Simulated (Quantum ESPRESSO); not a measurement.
# TePb (Fm-3m): phonons by level of theory

Wanted: the same phonon run on TePb (Fm-3m) at several levels.

Calculated with Quantum ESPRESSO 7.5; DFT LDA, scalar-relativistic, plane waves, PseudoDojo norm-conserving pseudopotentials.

**Measured values to reproduce.**

For PbTe, rocksalt (melt-grown single-crystal fragment, about 42 um across, 125 K), “Correlated local dipoles in PbTe” (2017, arxiv:1709.02863) gives, by single-crystal x-ray diffraction: lattice constant a (cubic lattice constant a at 125 K) 6.4397 ± 0.0001 Å.

For PbTe, rock salt (bulk crystal, 300 K), “Lattice Properties of PbX (X = S, Se, Te): Experimental Studies and ab initio Calculations Including Spin-Orbit Effects” (2008, arxiv:0808.3152) quotes earlier work: infrared mode (TO at Gamma) 32 cm⁻¹ [soft, strongly temperature-dependent mode (18 cm-1 at 5 K); room-temperature value not …].

Report form: the programs' logs are mostly left out.

### Step 1. Set-up

It takes space group Fm-3m (No. 225, cubic). The conventional cell has a = 6.462 Å, b = 6.462 Å, c = 6.462 Å, α = 90.00°, β = 90.00°, γ = 90.00°. Nearest to Te lie 6 Pb at 3.23 Å. Nearest to Pb lie 6 Te at 3.23 Å. Farther neighbours and most contacts between anions are not listed.

Structure file:

```
CELL_PARAMETERS angstrom
-3.23100 0.00000 3.23100
0.00000 3.23100 3.23100
-3.23100 3.23100 0.00000
ATOMIC_POSITIONS crystal
Te 0.50000 0.50000 0.50000
Pb 0.00000 0.00000 0.00000
```

### Step 2. A probe with smearing

Before anything dear is run, a loose run with smearing shows whether this is a metal and how far the cell is from rest.

probe.in reads:

```
&CONTROL
  calculation = 'scf'
  prefix      = 'x'
  outdir      = './tmp'
  pseudo_dir  = './pseudo'
  tprnfor     = .true.
  tstress     = .true.
  verbosity   = 'high'
/
&SYSTEM
  ibrav       = 2
  celldm(1)   = 12.21141022
  nat         = 2
  ntyp        = 2
  ecutwfc     = 82.0
  occupations = 'smearing'
  smearing    = 'gaussian'
  degauss     = 0.01
/
&ELECTRONS
  conv_thr         = 1.0d-07
  mixing_beta      = 0.7
  electron_maxstep = 100
/
ATOMIC_SPECIES
 Te    127.6000  Te.upf
 Pb    207.2000  Pb.upf
ATOMIC_POSITIONS crystal
 Te     0.500000000   0.500000000   0.500000000
 Pb     0.000000000   0.000000000   0.000000000
K_POINTS automatic
 6 6 6 0 0 0
```

Run with:

```sh
> OMP_NUM_THREADS=1 mpirun -n 4 pw.x -nk 4 -in probe.in > probe.out
```

It took 7 s on 4 MPI ranks of Arm Neoverse V1, shared host.

Numbers from this step:

* volume per atom: 33.73 Å³
* pressure: -1.708 GPa
* gap on the k-mesh: 0.6554 eV

A gap of 0.66 eV opens on this mesh, so the crystal is taken as an insulator; the start stands at -1.7 GPa.

### Step 3. Relaxing the cell and atoms

The relaxation runs at a cutoff a fifth above that of the response, since stress converges more slowly with the basis than frequencies do. Forces and stress are brought to rest with tight thresholds.

relax.in reads:

```
&CONTROL
  calculation   = 'vc-relax'
  prefix        = 'x'
  outdir        = './tmp'
  pseudo_dir    = './pseudo'
  tprnfor       = .true.
  tstress       = .true.
  forc_conv_thr = 2.0d-05
  etot_conv_thr = 1.0d-07
  nstep         = 40
/
&SYSTEM
  ibrav       = 2
  celldm(1)   = 12.21141022
  nat         = 2
  ntyp        = 2
  ecutwfc     = 98
  occupations = 'fixed'
  nbnd        = 17
/
&ELECTRONS
  conv_thr         = 1.0d-11
  mixing_beta      = 0.7
  electron_maxstep = 100
/
&IONS
/
&CELL
  press_conv_thr = 0.2
/
ATOMIC_SPECIES
 Te    127.6000  Te.upf
 Pb    207.2000  Pb.upf
ATOMIC_POSITIONS crystal
 Te     0.500000000   0.500000000   0.500000000
 Pb     0.000000000   0.000000000   0.000000000
K_POINTS automatic
 8 8 8 0 0 0
```

Run with:

```sh
> OMP_NUM_THREADS=1 mpirun -n 4 pw.x -nk 4 -in relax.in > relax.out
```

Run time: 2.3 min. Hardware: 4 MPI ranks; 9.3 min of CPU time.

Relaxation path:

```csv
step,energy less that of the first step (eV),largest force (eV/Å),pressure (GPa),volume (Å³)
1,0.0000,0.0000,-1.71,67.46
2,-0.0056,0.0000,-1.35,66.87
3,-0.0114,0.0000,-0.77,66.00
4,-0.0140,0.0000,0.04,64.88
5,-0.0140,0.0000,0.00,64.94
6,-0.0140,0.0000,0.00,64.94
7,-0.0138,0.0000,0.00,64.94
```

```csv
"conventional cell, symmetrised",before,after,change
a (Å),6.462,6.380,-1.3 %
b (Å),6.462,6.380,-1.3 %
c (Å),6.462,6.380,-1.3 %
volume (Å³/atom),33.73,32.47,-3.7 %
```

The relaxed structure:

```cif
data_structure
_symmetry_space_group_name_H-M 'P 1'
_symmetry_Int_Tables_number 1
_cell_length_a 4.5116
_cell_length_b 4.5116
_cell_length_c 4.5116
_cell_angle_alpha 60.000
_cell_angle_beta 60.000
_cell_angle_gamma 60.000
_cell_volume 64.94
loop_
_atom_site_label
_atom_site_type_symbol
_atom_site_fract_x
_atom_site_fract_y
_atom_site_fract_z
_atom_site_occupancy
Te1 Te 0.50000 0.50000 0.50000 1
Pb2 Pb 0.00000 0.00000 0.00000 1
```

The last row of the table of steps is pw.x's closing run on a basis chosen anew for the final cell, so its energy can jump.

Numbers from this step:

```
volume per atom   : 32.47 Å³
pressure          : 0.002 GPa
gap on the k-mesh : 0.5756 eV
```

The volume changes by -3.7 % from the cell with which this run began.

### Step 4. Self-consistent run for the response

Perturbation theory inherits every error of the wavefunctions, so the threshold is set near the limit of the arithmetic. With a gap, occupations are fixed, which also allows the response to an electric field.

scf.in reads:

```
&CONTROL
  calculation = 'scf'
  prefix      = 'x'
  outdir      = './tmp'
  pseudo_dir  = './pseudo'
  tprnfor     = .true.
  tstress     = .true.
/
&SYSTEM
  ibrav       = 2
  celldm(1)   = 12.05717781
  nat         = 2
  ntyp        = 2
  ecutwfc     = 82.0
  occupations = 'fixed'
  nbnd        = 17
/
&ELECTRONS
  conv_thr         = 1.0d-12
  mixing_beta      = 0.7
  electron_maxstep = 100
/
ATOMIC_SPECIES
 Te    127.6000  Te.upf
 Pb    207.2000  Pb.upf
ATOMIC_POSITIONS crystal
 Te     0.500000000   0.500000000   0.500000000
 Pb     0.000000000   0.000000000   0.000000000
K_POINTS automatic
 8 8 8 0 0 0
```

Run with:

```sh
> OMP_NUM_THREADS=1 mpirun -n 4 pw.x -nk 4 -in scf.in > scf.out
```

Elapsed: 19 s, on 4 MPI ranks; 75 s of CPU time.

Read from the output:

- pressure: -0.003000 GPa
- gap on the k-mesh: 0.5755 eV

The cell stands at -0.0030 GPa, close enough for phonons.

### Step 5. Zone-centre response

At q = 0 one unit cell holds all displacements; symmetry groups them into irreducible representations that are solved one by one. The response to a field gives ε∞ and the Born charges, which polar modes need.

ph.in reads:

```
phonons
&INPUTPH
  prefix = 'x'
  outdir = './tmp'
  fildyn = 'g.dyn'
  tr2_ph = 1.0d-18
  epsil  = .true.
/
0.000000000000 0.000000000000 0.000000000000
```

Run with:

```sh
> OMP_NUM_THREADS=1 mpirun -n 4 ph.x -nk 4 -in ph.in > ph.out
```

Run time: 8 min. Hardware: 4 MPI ranks.

Numbers from this step:

```
miss of the charge sum rule                                       : 0.05540 e
largest acoustic frequency at the zone centre before the sum rule : 1.07 cm⁻¹
highest optical zone-centre mode (no LO-TO term)                  : 44.88 cm⁻¹
lowest optical zone-centre mode                                   : 44.88 cm⁻¹
mean high-frequency dielectric constant                           : 34.58
largest Born charge in size (third of the trace)                  : 5.901 e
```

Born charge (rows field, columns displacement), before the sum rule (e), principal values of the symmetric part by kind of site:

```csv
atom,atoms with these values,low,middle,high,mean
Te1,1,-5.90,-5.90,-5.90,-5.90
Pb2,1,5.85,5.85,5.85,5.85
```

In full for Te1:

```
-5.90  0.00  0.00
 0.00 -5.90  0.00
 0.00  0.00 -5.90
```

High-frequency dielectric tensor:

```
34.58  0.00  0.00
 0.00 34.58  0.00
 0.00  0.00 34.58
```

The acoustic modes at Γ come out as far as 1.1 cm⁻¹ from zero, where they should vanish, a small numerical error; the Born charges miss their sum rule by 0.055 e, too much: mesh or cutoff is short for the field response.

### Step 6. Modes with the sum rule

A rigid shift of the crystal must cost nothing, but grids and finite bases break this; the acoustic sum rule is imposed before the matrix is diagonalised again. With Born charges the intensities follow, and the static dielectric tensor.

dynmat.in reads:

```
&INPUT
  fildyn = 'g.dyn'
  asr    = 'simple'
  fileig = 'dynmat.eig'
  lperm  = .true.
/
```

Run with:

```sh
> dynmat.x -in dynmat.in > dynmat.out
```

It took 0.45 s on 1 thread.

Read from the output:

```
highest optical zone-centre mode (no LO-TO term) : 44.84 cm⁻¹
lowest optical zone-centre mode                  : 44.84 cm⁻¹
mean static dielectric constant                  : 199.3
```

Unit eigenvectors of the mass-weighted matrix after the sum rule; no LO-TO term. The modes at Γ (shares of kinetic energy by element, %):

```csv
mode,frequency (cm⁻¹),symmetry,Te %,Pb %
1,0.0,acoustic,38,62
2,0.0,acoustic,38,62
3,0.0,acoustic,38,62
4,44.8,T1u,62,38
5,44.8,T1u,62,38
6,44.8,T1u,62,38
```

Displacements in mode 5 (44.8 cm⁻¹), the largest set to 1:
```
Te1  0.00  0.00  1.00
Pb2  0.00  0.00 -0.62
```

Degenerate modes summed, no LO-TO term. Infrared lines, with heights relative to the strongest:

```csv
position (cm⁻¹),lines merged,label,"IR intensity, relative"
45,3,T1u,100
```

Static dielectric tensor (ions relaxed, fixed cell):

```
199.3   0.0   0.0
  0.0 199.3   0.0
  0.0   0.0 199.3
```

The rule moves no optical mode by more than 0.1 cm⁻¹.

### Step 7. Modes along a direction of q (1 0 0)

A longitudinal polar mode sets up a macroscopic field that stiffens it; the term hangs on the direction from which q goes to zero.

dynmat.in reads:

```
&INPUT
  fildyn = 'g.dyn'
  asr    = 'simple'
  fileig = 'dynmat.eig'
  q(1)   = 1.0
  q(2)   = 0.0
  q(3)   = 0.0
/
```

Run with:

```sh
> dynmat.x -in dynmat.in > dynmat.out
```

The job ended after 0.45 s (1 thread).

Numbers from this step:

```yaml
highest_mode_moved_by_the_lo_to_term: 107.6 cm⁻¹
```

Zone-centre frequencies as printed; negative means imaginary. Modes:

```csv
mode,frequency (cm⁻¹)
1,0
2,0
3,0
4,44.84
5,44.84
6,107.6
```

The field moves one mode, from 45 to 108 cm⁻¹; the others stay.

### Step 8. Relaxing the cell and atoms, PBE, PseudoDojo NC

Each level has its own equilibrium cell, and frequencies belong to that cell.

The potential files change with the level, under the same file names as before.

This step: DFT PBE, scalar-relativistic, plane waves, PseudoDojo norm-conserving pseudopotentials (Quantum ESPRESSO 7.5).

Edit relax.in of step 3 so:

```diff
@@ -13,3 +13,3 @@
   ibrav       = 2
-  celldm(1)   = 12.21141022
+  celldm(1)   = 12.05717781
   nat         = 2
```

Run with:

```sh
> OMP_NUM_THREADS=1 mpirun -n 4 pw.x -nk 4 -in relax.in > relax.out
```

The job ended after 2.7 min (4 MPI ranks; 11 min of CPU time).

Step by step:

```csv
step,energy less that of the first step (eV),largest force (eV/Å),pressure (GPa),volume (Å³)
1,0.0000,0.0000,4.14,64.94
2,-0.0306,0.0000,3.00,66.31
3,-0.0539,0.0000,1.87,67.85
4,-0.0701,0.0000,0.38,70.21
5,-0.0709,0.0000,0.03,70.84
6,-0.0709,0.0000,0.00,70.89
7,-0.0709,0.0000,0.00,70.89
8,-0.0711,0.0000,-0.01,70.89
```

```csv
"conventional cell, symmetrised",before,after,change
a (Å),6.380,6.570,+3.0 %
b (Å),6.380,6.570,+3.0 %
c (Å),6.380,6.570,+3.0 %
volume (Å³/atom),32.47,35.44,+9.2 %
```

The relaxed structure:

```cif
data_structure
_symmetry_space_group_name_H-M 'P 1'
_symmetry_Int_Tables_number 1
_cell_length_a 4.6455
_cell_length_b 4.6455
_cell_length_c 4.6455
_cell_angle_alpha 60.000
_cell_angle_beta 60.000
_cell_angle_gamma 60.000
_cell_volume 70.89
loop_
_atom_site_label
_atom_site_type_symbol
_atom_site_fract_x
_atom_site_fract_y
_atom_site_fract_z
_atom_site_occupancy
Te1 Te 0.50000 0.50000 0.50000 1
Pb2 Pb 0.00000 0.00000 0.00000 1
```

Read from the output:

* volume per atom: 35.44 Å³
* pressure: -0.005 GPa
* gap on the k-mesh: 0.8331 eV

The volume changes by +9.2 % from the cell with which this run began.

### Step 9. Ground state, PBE, PseudoDojo NC

Edit scf.in of step 4 so:

```diff
@@ -10,3 +10,3 @@
   ibrav       = 2
-  celldm(1)   = 12.05717781
+  celldm(1)   = 12.41492809
   nat         = 2
```

Run with:

```sh
> OMP_NUM_THREADS=1 mpirun -n 4 pw.x -nk 4 -in scf.in > scf.out
```

The job ended after 27 s (4 MPI ranks; 1.8 min of CPU time).

Read from the output:

| Item | Value |
| --- | --- |
| pressure | -0.009 GPa |

### Step 10. Linear response at Γ, PBE, PseudoDojo NC

It starts from a fresh copy of the ground state of step 9.

ph.in is that of step 5.

Run with:

```sh
> OMP_NUM_THREADS=1 mpirun -n 4 ph.x -nk 4 -in ph.in > ph.out
```

Wall time 12 min (4 MPI ranks).

This step gave:

```
miss of the charge sum rule                                       : 0.01958 e
largest acoustic frequency at the zone centre before the sum rule : -1.02 cm⁻¹
highest optical zone-centre mode (no LO-TO term)                  : 24.24 cm⁻¹
lowest optical zone-centre mode                                   : 24.24 cm⁻¹
mean high-frequency dielectric constant                           : 26.64
largest Born charge in size (third of the trace)                  : 5.659 e
```

Born charge (rows field, columns displacement), before the sum rule (e), principal values of the symmetric part by kind of site:

```csv
atom,atoms with these values,low,middle,high,mean
Te1,1,-5.66,-5.66,-5.66,-5.66
Pb2,1,5.64,5.64,5.64,5.64
```

In full for Pb2:

```
5.64 0.00 0.00
0.00 5.64 0.00
0.00 0.00 5.64
```

The acoustic modes at Γ come out as far as 1.0 cm⁻¹ from zero, where they should vanish, a small numerical error; the Born charges miss their sum rule by 0.020 e, which is good.

### Step 11. Modes with the sum rule, PBE, PseudoDojo NC

dynmat.in reads:

```
&INPUT
  fildyn = 'g.dyn'
  asr    = 'simple'
  fileig = 'dynmat.eig'
  lperm  = .true.
/
```

Run with:

```sh
> dynmat.x -in dynmat.in > dynmat.out
```

It took 0.45 s on 1 thread.

Read from the output:

| Item | Value |
| --- | --- |
| mean static dielectric constant | 503.9 |

Unit eigenvectors of the mass-weighted matrix after the sum rule; no LO-TO term. The modes at Γ (shares of kinetic energy by element, %):

```csv
mode,frequency (cm⁻¹),symmetry,Te %,Pb %
1,0.0,acoustic,38,62
2,0.0,acoustic,38,62
3,0.0,acoustic,38,62
4,24.2,T1u,62,38
5,24.2,T1u,62,38
6,24.2,T1u,62,38
```

With PBE and PseudoDojo NC the highest optical mode lies at 24 cm⁻¹, -45.9 % from the first level, in a cell 9.2 % larger.

### Step 12. Check by a frozen phonon, PBE, PseudoDojo NC

The atoms are moved along one mode, by 0.015 Å at most in any Cartesian component, and the restoring forces give its frequency without the response code: a check of the response kernel of this functional.

frozen.in reads:

```
&CONTROL
  calculation = 'scf'
  prefix      = 'x'
  outdir      = './tmp'
  pseudo_dir  = './pseudo'
  tprnfor     = .true.
/
&SYSTEM
  ibrav       = 2
  celldm(1)   = 12.41492809
  nat         = 2
  ntyp        = 2
  ecutwfc     = 82.0
  occupations = 'fixed'
  nbnd        = 17
/
&ELECTRONS
  conv_thr         = 1.0d-11
  mixing_beta      = 0.7
  electron_maxstep = 100
/
ATOMIC_SPECIES
 Te    127.6000  Te.upf
 Pb    207.2000  Pb.upf
ATOMIC_POSITIONS crystal
 Te     0.497716790   0.502283210   0.497716790
 Pb     0.001406157  -0.001406157   0.001406157
K_POINTS automatic
 8 8 8 0 0 0
```

Run with:

```sh
> OMP_NUM_THREADS=1 mpirun -n 4 pw.x -nk 4 -in frozen.in > frozen.out
```

Run time: 49 s. Hardware: 4 MPI ranks; 3.3 min of CPU time.

This step gave:

| Quantity | Value |
| --- | --- |
| gap on the k-mesh | 0.8358 eV |
| frequency from the forces | 24.8 cm⁻¹ |
| frequency from linear response | 24.2 cm⁻¹ |

The forces give 24.8 cm⁻¹ against 24.2 cm⁻¹ from linear response after the sum rule.

### Step 13. Relaxation, PBE+D3(BJ), GBRV ultrasoft

The potential files change with the level, under the same file names as before.

This step: DFT PBE+D3(BJ), scalar-relativistic, plane waves, GBRV ultrasoft pseudopotentials (Quantum ESPRESSO 7.5).

Edit relax.in of step 8 so:

```diff
@@ -12,9 +12,13 @@
 &SYSTEM
-  ibrav       = 2
-  celldm(1)   = 12.05717781
-  nat         = 2
-  ntyp        = 2
-  ecutwfc     = 98
-  occupations = 'fixed'
-  nbnd        = 17
+  ibrav           = 2
+  celldm(1)       = 12.05717781
+  nat             = 2
+  ntyp            = 2
+  ecutwfc         = 48
+  ecutrho         = 288.0
+  occupations     = 'fixed'
+  nbnd            = 12
+  vdw_corr        = 'grimme-d3'
+  dftd3_version   = 4
+  dftd3_threebody = .false.
 /
```

Run with:

```sh
> OMP_NUM_THREADS=1 mpirun -n 4 pw.x -nk 4 -in relax.in > relax.out
```

Run time: 54 s. Hardware: 4 MPI ranks.

Step by step:

```csv
step,energy less that of the first step (eV),largest force (eV/Å),pressure (GPa),volume (Å³)
1,0.0000,0.0000,1.79,64.94
2,-0.0058,0.0000,1.33,65.53
3,-0.0103,0.0000,0.84,66.19
4,-0.0133,0.0000,0.16,67.19
5,-0.0135,0.0000,0.01,67.42
6,-0.0135,0.0000,0.00,67.43
7,-0.0141,0.0000,0.00,67.43
```

```csv
"conventional cell, symmetrised",before,after,change
a (Å),6.380,6.461,+1.3 %
b (Å),6.380,6.461,+1.3 %
c (Å),6.380,6.461,+1.3 %
volume (Å³/atom),32.47,33.71,+3.8 %
```

The relaxed structure:

```cif
data_structure
_symmetry_space_group_name_H-M 'P 1'
_symmetry_Int_Tables_number 1
_cell_length_a 4.5686
_cell_length_b 4.5686
_cell_length_c 4.5686
_cell_angle_alpha 60.000
_cell_angle_beta 60.000
_cell_angle_gamma 60.000
_cell_volume 67.43
loop_
_atom_site_label
_atom_site_type_symbol
_atom_site_fract_x
_atom_site_fract_y
_atom_site_fract_z
_atom_site_occupancy
Te1 Te 0.50000 0.50000 0.50000 1
Pb2 Pb 0.00000 0.00000 0.00000 1
```

This step gave:

| Quantity | Value |
| --- | --- |
| volume per atom | 33.71 Å³ |
| pressure | 0.004 GPa |
| gap on the k-mesh | 0.7044 eV |

The volume changes by +3.8 % from the cell with which this run began.

### Step 14. Self-consistent run for the response, PBE+D3(BJ), GBRV ultrasoft

Edit scf.in of step 9 so:

```diff
@@ -9,9 +9,13 @@
 &SYSTEM
-  ibrav       = 2
-  celldm(1)   = 12.41492809
-  nat         = 2
-  ntyp        = 2
-  ecutwfc     = 82.0
-  occupations = 'fixed'
-  nbnd        = 17
+  ibrav           = 2
+  celldm(1)       = 12.20954217
+  nat             = 2
+  ntyp            = 2
+  ecutwfc         = 40.0
+  ecutrho         = 240.0
+  occupations     = 'fixed'
+  nbnd            = 12
+  vdw_corr        = 'grimme-d3'
+  dftd3_version   = 4
+  dftd3_threebody = .false.
 /
```

Run with:

```sh
> OMP_NUM_THREADS=1 mpirun -n 4 pw.x -nk 4 -in scf.in > scf.out
```

It took 8.2 s on 4 MPI ranks.

Numbers from this step:

```yaml
pressure: 0.034 GPa
gap_on_the_k_mesh: 0.7045 eV
```

### Step 15. Hessian of the dispersion term, PBE+D3(BJ), GBRV ultrasoft

The dispersion term is no part of the electronic response, so its second derivatives are made apart and read by ph.x.

d3hess.in reads:

```
&INPUT
  prefix = 'x'
  outdir = './tmp'
  step   = 0.001
/
```

Run with:

```sh
> d3hess.x -in d3hess.in > d3hess.out
```

Wall time 1.6 s (1 thread).

### Step 16. Linear response at Γ, PBE+D3(BJ), GBRV ultrasoft

It starts from a fresh copy of the ground state of step 14.

ph.in is that of step 10.

Run with:

```sh
> OMP_NUM_THREADS=1 mpirun -n 4 ph.x -nk 4 -in ph.in > ph.out
```

Run time: 2.4 min. Hardware: 4 MPI ranks.

Numbers from this step:

| Quantity | Value |
| --- | --- |
| miss of the charge sum rule | 0.04082 e |
| largest acoustic frequency at the zone centre before the sum rule | 0.43 cm⁻¹ |
| highest optical zone-centre mode (no LO-TO term) | 44.12 cm⁻¹ |
| lowest optical zone-centre mode | 44.12 cm⁻¹ |
| mean high-frequency dielectric constant | 30.23 |
| largest Born charge in size (third of the trace) | 5.815 e |

Born charge (rows field, columns displacement), before the sum rule (e), principal values of the symmetric part by kind of site:

```csv
atom,atoms with these values,low,middle,high,mean
Te1,1,-5.81,-5.81,-5.81,-5.81
Pb2,1,5.77,5.77,5.77,5.77
```

In full for Te1:

```
-5.81  0.00  0.00
 0.00 -5.81  0.00
 0.00  0.00 -5.81
```

The acoustic modes at Γ come out as far as 0.4 cm⁻¹ from zero, where they should vanish, a small numerical error; the Born charges miss their sum rule by 0.041 e, which is fair.

### Step 17. Zone-centre analysis, PBE+D3(BJ), GBRV ultrasoft

dynmat.in is that of step 11.

Run with:

```sh
> dynmat.x -in dynmat.in > dynmat.out
```

It took 0.45 s on 1 thread.

Read from the output:

| Quantity | Value |
| --- | --- |
| mean static dielectric constant | 189.6 |

Unit eigenvectors of the mass-weighted matrix after the sum rule; no LO-TO term. The modes at Γ (shares of kinetic energy by element, %):

```csv
mode,frequency (cm⁻¹),symmetry,Te %,Pb %
1,0.0,acoustic,38,62
2,0.0,acoustic,38,62
3,0.0,acoustic,38,62
4,44.1,T1u,62,38
5,44.1,T1u,62,38
6,44.1,T1u,62,38
```

With PBE+D3(BJ) and GBRV ultrasoft the highest optical mode lies at 44 cm⁻¹, -1.6 % from the first level, in a cell 3.8 % larger.

(Continued in part 2 of 2.)

[Host names and launcher messages were left out of these logs when they were recorded.]

[Logs are printed without paths, hosts, clocks, repeated set-up lines and the standing remarks that a program may print on its own settings, such as how far it seeks lower states.]

[Hosts, paths, dates, database ids (printed as entryN), source tags and the programs' standing remarks are cut or masked in the printed files.]
